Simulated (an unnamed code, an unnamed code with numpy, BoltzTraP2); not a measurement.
**Strain and the band edges of BP**

What does a small strain do to the gap and valleys of BP?

Calculated with the unnamed code; DFT LDA, scalar-relativistic, plane waves, PAW.

Report form: the programs' logs are mostly left out.

## (1) Set-up

Symmetry: F-43m, No. 216, cubic system. The conventional cell has a = 4.538 Å, b = 4.538 Å, c = 4.538 Å, α = 90.00°, β = 90.00°, γ = 90.00°. B has 4 P at 1.97 Å nearest. P has 4 B at 1.97 Å nearest. Farther neighbours are not listed.

## (2) The cell as tabulated

The cell keeps its given size, so that the results do not carry the functional's error in volume. Symmetry or small forces leave the ions in place.

Contents of input.yaml:

```yaml
crystal:
  lattice:
    - [0.0, 2.269, 2.269]
    - [2.269, 0.0, 2.269]
    - [2.269, 2.269, 0.0]
  atoms:
    - { symbol: B, position: [0.0, 0.0, 0.0] }
    - { symbol: P, position: [0.75, 0.75, 0.75] }
kpoints:
  mp_grid: { grid: [10, 10, 10] }
hamiltonian:
  xc: lda
scf:
  occupations: { method: gaussian, width: 0.02 }
output:
  forces: true
  stress: true
  eigenvalues: true
  populations: true
```

Command:

```
$ dft run input.yaml --threads 4 --pin off --max-ram 9216MiB --backend cpu --events-out ev --progress --plain --runs-dir out
```

The job ended after 0.95 s (4 threads of Arm Neoverse V2, shared host; peak memory 0.27 GiB; 1.9 s of CPU time).

Numbers from this step:

```yaml
free_energy: -876.6255 eV
pressure: -5.226 GPa
energy_per_atom: -438.3128 eV
volume_per_atom: 11.68 Å³
vbm_k: 0, 0, 0
cbm_k: 0, 0.4, 0.4
gap_on_the_ground_state_mesh: 1.187 eV
direct_gap_on_the_ground_state_mesh: 3.376 eV
```

At this level the gap is 1.19 eV on the k-mesh of the self-consistent run, which can miss the band edges.

## (3) Curvature at the band edges

The curvature is taken from levels at small steps around each extremum, in 13 directions and at two step lengths.

input.yaml, the sections that differ from step 2:

```yaml
scf:
  occupations: { method: gaussian, width: 0.01 }
  n_extra_bands: 8
output:
  eigenvalues: true
  eigenstates:
    kpoints:
      - [0.0, 0.41258618, 0.41258618]
      - [0.0, 0.415475161, 0.415475161]
      - [0.002888981, 0.41258618, 0.415475161]
      - [0.002888981, 0.415475161, 0.41258618]
      - [0.002042818, 0.414628998, 0.416671816]
      - [-0.002042818, 0.414628998, 0.41258618]
      - [0.002042818, 0.416671816, 0.414628998]
      - [-0.002042818, 0.41258618, 0.414628998]
      [... 98 more points cut here ...]
checkpoint:
  read: start.run
  write: ck
  compress: false
  write_wavefunctions: false
  write_every: 100000
# crystal, kpoints, hamiltonian: as in step 2
```

Run time: 0.91 s. Hardware: 4 threads; peak memory 0.27 GiB.

This step gave:

- gap: 1.183 eV
- least direct gap at the extrema: 3.376 eV

Principal masses from central differences at 0.008 and 0.03 1/Å; none where several bands meet, where no mass tensor could be fitted or where the gap at the point is too small for a parabola. Band extrema:

| band | point | k1 | k2 | k3 | valleys in the zone | degeneracy | E - E_VBM (eV) | direct gap there (eV) | m1 (m_e) | m2 (m_e) | m3 (m_e) | DOS mass of one valley (m_e) | conductivity mass (m_e) | non-parabolicity (1/eV) |
| --- | --- | --- | --- | --- | --- | --- | --- | --- | --- | --- | --- | --- | --- | --- |
| conduction | Γ-X 0.83 | 0 | 0.4126 | 0.4126 | 6 | 1 | 1.183 | 5.115 | 0.225 | 0.225 | 1.23 | 0.396 | 0.309 | - |
| valence | Γ | 0 | 0 | 0 | 1 | 3 | 0 | 3.376 | - | - | - | - | - | - |

The refined gap is 1.183 eV, 4 meV under the value on the ground-state mesh, which misses an extremum. The valence top is threefold here, which spin–orbit coupling would split.

## (4) Strained cell: uniform, +0.5 %

Uniform scaling of the cell gives the volume potentials and the stiffness against it.

The cell differs from the one that the last finished run ended in (a 3.209 → 3.225 Å, b 3.209 → 3.225 Å, c 3.209 → 3.225 Å).

Contents of input.yaml:

```yaml
crystal:
  lattice:
    - [0.0, 2.280345, 2.280345]
    - [2.280345, 0.0, 2.280345]
    - [2.280345, 2.280345, 0.0]
  atoms:
    - { symbol: B, position: [0.0, 0.0, 0.0] }
    - { symbol: P, position: [0.75, 0.75, 0.75] }
kpoints:
  mp_grid: { grid: [8, 8, 8] }
hamiltonian:
  xc: lda
scf:
  occupations: { method: gaussian, width: 0.01 }
  n_extra_bands: 8
output:
  forces: true
  stress: true
  eigenvalues: true
  eigenstates:
    kpoints:
      - [0.0, 0.41258618, 0.41258618]
      - [0.41258618, 0.0, 0.41258618]
      - [0.41258618, 0.41258618, 0.0]
      - [0.0, 0.0, 0.0]
  write_potential: true
  volumetric_format: npy
```

Run time: 0.47 s. Hardware: 4 threads; peak memory 0.26 GiB; 1.3 s of CPU time.

From the run's Fermi level; bands 1 to 4 are filled. Levels at the listed points:

| k1 | k2 | k3 | band 2 (eV) | band 3 (eV) | band 4 (eV) | band 5 (eV) | band 6 (eV) | band 7 (eV) |
| --- | --- | --- | --- | --- | --- | --- | --- | --- |
| 0 | 0.4126 | 0.4126 | -7.854 | -4.497 | -4.497 | 0.5851 | 1.535 | 10.34 |
| 0.4126 | 0 | 0.4126 | -7.854 | -4.497 | -4.497 | 0.5851 | 1.535 | 10.34 |
| 0.4126 | 0.4126 | 0 | -7.854 | -4.497 | -4.497 | 0.5851 | 1.535 | 10.34 |
| 0 | 0 | 0 | -0.6158 | -0.6158 | -0.6158 | 2.738 | 2.738 | 2.738 |

The pressure is -7.47 GPa.

The run ends at a pressure of -7.47 GPa.

## (5) Strained cell: uniform, -0.5 %

The same strain reversed: the difference of the two runs gives the linear term.

The cell differs from the one that the last finished run ended in (a 3.225 → 3.193 Å, b 3.225 → 3.193 Å, c 3.225 → 3.193 Å).

Changes to input.yaml since step 4:

```diff
@@ -2,5 +2,5 @@
   lattice:
-    - [0.0, 2.280345, 2.280345]
-    - [2.280345, 0.0, 2.280345]
-    - [2.280345, 2.280345, 0.0]
+    - [0.0, 2.257655, 2.257655]
+    - [2.257655, 0.0, 2.257655]
+    - [2.257655, 2.257655, 0.0]
   atoms:
```

Run time: 0.46 s. Hardware: 4 threads; peak memory 0.26 GiB.

From the run's Fermi level; bands 1 to 4 are filled. Levels at the listed points:

| k1 | k2 | k3 | band 2 (eV) | band 3 (eV) | band 4 (eV) | band 5 (eV) | band 6 (eV) | band 7 (eV) |
| --- | --- | --- | --- | --- | --- | --- | --- | --- |
| 0 | 0.4126 | 0.4126 | -7.936 | -4.584 | -4.584 | 0.5642 | 1.518 | 10.6 |
| 0.4126 | 0 | 0.4126 | -7.936 | -4.584 | -4.584 | 0.5642 | 1.518 | 10.6 |
| 0.4126 | 0.4126 | 0 | -7.936 | -4.584 | -4.584 | 0.5642 | 1.518 | 10.6 |
| 0 | 0 | 0 | -0.6004 | -0.6004 | -0.6004 | 2.799 | 2.799 | 2.799 |

The pressure is -2.80 GPa.

The run ends at a pressure of -2.80 GPa.

## (6) Strained cell: along z, +0.5 %

A stretch along z lowers the symmetry: it can split degenerate edges and shift valleys on the z axis against those on x and y.

The cell differs from the one that the last finished run ended in (a 3.193 → 3.217 Å, b 3.193 → 3.217 Å, c 3.193 → 3.209 Å).

Changes to input.yaml since step 5:

```diff
@@ -2,5 +2,5 @@
   lattice:
-    - [0.0, 2.257655, 2.257655]
-    - [2.257655, 0.0, 2.257655]
-    - [2.257655, 2.257655, 0.0]
+    - [0.0, 2.269, 2.280345]
+    - [2.269, 0.0, 2.280345]
+    - [2.269, 2.269, 0.0]
   atoms:
```

It took 0.65 s on 4 threads; peak memory 0.28 GiB; 2 s of CPU time.

From the run's Fermi level; bands 1 to 4 are filled. Levels at the listed points:

| k1 | k2 | k3 | band 2 (eV) | band 3 (eV) | band 4 (eV) | band 5 (eV) | band 6 (eV) | band 7 (eV) |
| --- | --- | --- | --- | --- | --- | --- | --- | --- |
| 0 | 0.4126 | 0.4126 | -7.861 | -4.545 | -4.534 | 0.5595 | 1.515 | 10.36 |
| 0.4126 | 0 | 0.4126 | -7.861 | -4.545 | -4.534 | 0.5595 | 1.515 | 10.36 |
| 0.4126 | 0.4126 | 0 | -7.915 | -4.49 | -4.49 | 0.6233 | 1.566 | 10.43 |
| 0 | 0 | 0 | -0.6407 | -0.592 | -0.592 | 2.751 | 2.751 | 2.779 |

The run ends at a pressure of -5.98 GPa.

## (7) Strained cell: along z, -0.5 %

The opposite sign, so that central differences cancel the even orders.

The cell differs from the one that the last finished run ended in (a 3.217 → 3.201 Å, b 3.217 → 3.201 Å, γ 59.8 → 60.2°).

Changes to input.yaml since step 6:

```diff
@@ -2,4 +2,4 @@
   lattice:
-    - [0.0, 2.269, 2.280345]
-    - [2.269, 0.0, 2.280345]
+    - [0.0, 2.269, 2.257655]
+    - [2.269, 0.0, 2.257655]
     - [2.269, 2.269, 0.0]
```

Wall time 0.64 s (4 threads); peak memory 0.28 GiB; 2 s of CPU time.

From the run's Fermi level; bands 1 to 4 are filled. Levels at the listed points:

| k1 | k2 | k3 | band 2 (eV) | band 3 (eV) | band 4 (eV) | band 5 (eV) | band 6 (eV) | band 7 (eV) |
| --- | --- | --- | --- | --- | --- | --- | --- | --- |
| 0 | 0.4126 | 0.4126 | -7.922 | -4.538 | -4.527 | 0.5982 | 1.546 | 10.45 |
| 0.4126 | 0 | 0.4126 | -7.922 | -4.538 | -4.527 | 0.5982 | 1.546 | 10.45 |
| 0.4126 | 0.4126 | 0 | -7.867 | -4.583 | -4.583 | 0.5336 | 1.494 | 10.51 |
| 0 | 0 | 0 | -0.6165 | -0.6165 | -0.5678 | 2.765 | 2.793 | 2.793 |

The run ends at a pressure of -4.42 GPa.

## (8) Strained cell: shear along [111], +0.5 %

A shear along [111] gives the trigonal potential and C44. The ions follow it, since the sublattices can shift against each other.

The cell differs from the one that the last finished run ended in (a 3.201 → 3.225 Å, b 3.201 → 3.225 Å, c 3.209 → 3.225 Å, α 59.9 → 59.3°, β 59.9 → 59.3°, γ 60.2 → 59.3°).

Changes to input.yaml since step 7:

```diff
@@ -2,5 +2,5 @@
   lattice:
-    - [0.0, 2.269, 2.257655]
-    - [2.269, 0.0, 2.257655]
-    - [2.269, 2.269, 0.0]
+    - [0.02269, 2.280345, 2.280345]
+    - [2.280345, 0.02269, 2.280345]
+    - [2.280345, 2.280345, 0.02269]
   atoms:
@@ -27 +27,5 @@
   volumetric_format: npy
+relax:
+  adjacent_minimum: "off"
+  f_tol: 0.002
+  max_steps: 30
```

It took 1.9 s on 4 threads; peak memory 0.29 GiB.

From the run's Fermi level; bands 1 to 4 are filled. Levels at the listed points:

| k1 | k2 | k3 | band 2 (eV) | band 3 (eV) | band 4 (eV) | band 5 (eV) | band 6 (eV) | band 7 (eV) |
| --- | --- | --- | --- | --- | --- | --- | --- | --- |
| 0 | 0.4126 | 0.4126 | -7.912 | -4.637 | -4.477 | 0.5475 | 1.521 | 10.42 |
| 0.4126 | 0 | 0.4126 | -7.912 | -4.637 | -4.477 | 0.5475 | 1.521 | 10.42 |
| 0.4126 | 0.4126 | 0 | -7.912 | -4.637 | -4.477 | 0.5475 | 1.521 | 10.42 |
| 0 | 0 | 0 | -0.7076 | -0.5848 | -0.5848 | 2.571 | 2.836 | 2.836 |

## (9) Strained cell: shear along [111], -0.5 %

The cell differs from the one that the last finished run ended in (a 3.225 → 3.193 Å, b 3.225 → 3.193 Å, c 3.225 → 3.193 Å, α 59.3 → 60.7°, β 59.3 → 60.7°, γ 59.3 → 60.7°).

Changes to input.yaml since step 8:

```diff
@@ -2,5 +2,5 @@
   lattice:
-    - [0.02269, 2.280345, 2.280345]
-    - [2.280345, 0.02269, 2.280345]
-    - [2.280345, 2.280345, 0.02269]
+    - [-0.02269, 2.257655, 2.257655]
+    - [2.257655, -0.02269, 2.257655]
+    - [2.257655, 2.257655, -0.02269]
   atoms:
```

Elapsed: 2 s, on 4 threads; peak memory 0.29 GiB; 6.8 s of CPU time.

From the run's Fermi level; bands 1 to 4 are filled. Levels at the listed points:

| k1 | k2 | k3 | band 2 (eV) | band 3 (eV) | band 4 (eV) | band 5 (eV) | band 6 (eV) | band 7 (eV) |
| --- | --- | --- | --- | --- | --- | --- | --- | --- |
| 0 | 0.4126 | 0.4126 | -7.931 | -4.658 | -4.493 | 0.5281 | 1.502 | 10.4 |
| 0.4126 | 0 | 0.4126 | -7.931 | -4.658 | -4.493 | 0.5281 | 1.502 | 10.4 |
| 0.4126 | 0.4126 | 0 | -7.931 | -4.658 | -4.493 | 0.5281 | 1.502 | 10.4 |
| 0 | 0 | 0 | -0.684 | -0.684 | -0.5656 | 2.649 | 2.649 | 2.886 |

The relaxation ends 0.2 meV an atom lower, with a largest force component of 2.9e-4 eV/Å.

## (10) Deformation potentials

Levels of different cells share no zero. Differences between bands need none; single edges are taken against the potential at the nuclei.

This step: DFT LDA, scalar-relativistic, plane waves, PAW (unnamed code with numpy post-processing).

This step gave:

```
bulk modulus                            : 155.8 GPa
conduction volume potential             : 2.936 eV, from the electrostatic potential at the nuclei
valence volume potential                : 1.728 eV, from the electrostatic potential at the nuclei
C11                                     : 333.6 GPa
C12                                     : 66.9 GPa
C44                                     : 183.2 GPa
shear deformation potential b           : -3.246 eV (Bir-Pikus, valence band at Γ)
shear deformation potential d           : -4.641 eV (Bir-Pikus, valence band at Γ)
Ξu of the Δ valleys                     : 12.84 eV, Herring-Vogt Xi_u of that conduction valley
effective acoustic potentials           : 8.57, 7.19 eV, electrons and holes, as the scattering model takes them: the volume part, with a shear part where a uniaxial potential or b and d were obtained; below cubic symmetry the r.m.s. over the strain directions that were run, each counted once
volume deformation potential of the gap : 1.208 eV, dE_gap/dlnV
pressure coefficient of the gap         : -7.8 meV/GPa
```

Central differences at +-0.005; hydro per unit volume strain; trig: xy = yz = xz; mean over a degenerate set; potential at the nuclei: smooth potential under a Gaussian of 0.2 Å, mean over atoms; neither reference gives absolute potentials. Deformation, by row:

| strain | band | point | kx (Å⁻¹) | ky (Å⁻¹) | kz (Å⁻¹) | dE/d(strain), from the electrostatic potential at the nuclei (eV) | the same from the deepest semicore band (eV) | lowest branch less the mean (eV) | highest branch less the mean (eV) |
| --- | --- | --- | --- | --- | --- | --- | --- | --- | --- |
| hydro | conduction | Γ-X 0.83 | 1.143 | 0 | 0 | 2.936 | - | - | - |
| hydro | valence | Γ | 0 | 0 | 0 | 1.728 | - | 0 | 0 |
| zz | conduction | Γ-X 0.83 | 1.143 | 0 | 0 | -1.333 | - | - | - |
| zz | conduction | Γ-X 0.83 | 0 | 0 | 1.143 | 11.5 | - | - | - |
| zz | valence | Γ | 0 | 0 | 0 | 1.736 | - | -6.492 | 3.246 |
| trig | conduction | Γ-X 0.83 | 1.143 | 0 | 0 | 0.057 | - | - | - |
| trig | valence | Γ | 0 | 0 | 0 | 0.001 | - | -16.08 | 8.039 |

One per cent more volume, by uniform scaling, moves the gap of 1.18 eV by +12 meV.

## (11) Summary of results

| Property | Result |
| --- | --- |
| bulk modulus | 155.8 GPa |
| conduction volume potential | 2.936 eV, from the electrostatic potential at the nuclei |
| valence volume potential | 1.728 eV, from the electrostatic potential at the nuclei |
| C11 | 333.6 GPa |
| C12 | 66.9 GPa |
| C44 | 183.2 GPa |
| shear deformation potential b | -3.246 eV (Bir-Pikus, valence band at Γ) |
| shear deformation potential d | -4.641 eV (Bir-Pikus, valence band at Γ) |
| Ξu of the Δ valleys | 12.84 eV, Herring-Vogt Xi_u of that conduction valley |
| effective acoustic potentials | 8.57, 7.19 eV, electrons and holes, as the scattering model takes them: the volume part, with a shear part where a uniaxial potential or b and d were obtained; below cubic symmetry the r.m.s. over the strain directions that were run, each counted once |
| volume deformation potential of the gap | 1.208 eV, dE_gap/dlnV |
| pressure coefficient of the gap | -7.8 meV/GPa |

**Reading.** The gap changes by 1.21 eV per unit of uniform volume strain, and by -8 meV per GPa of hydrostatic pressure. Uniform shrinking of the cell narrows the gap. A stretch along a cube axis splits the equivalent conduction valleys, which repopulates them and changes the conductivity mass. Differences between bands need no reference. Shifts of a single edge depend on the reference, and the one used here is not absolute. The cell is held at the given size, where this functional leaves a pressure of -5.2 GPa; gaps, masses and elastic constants belong to that cell. Without spin–orbit coupling the valence top is threefold; the coupling would split off one band and change the heavy-hole masses.

[Launcher and loader lines and one remark on files are left out of these logs.]

[Logs are printed without paths, hosts, clocks, repeated set-up lines and the standing remarks that a program may print on its own settings, such as how far it seeks lower states.]

[Hosts, paths, dates, database ids (printed as entryN), source tags and the programs' standing remarks are cut or masked in the printed files.]
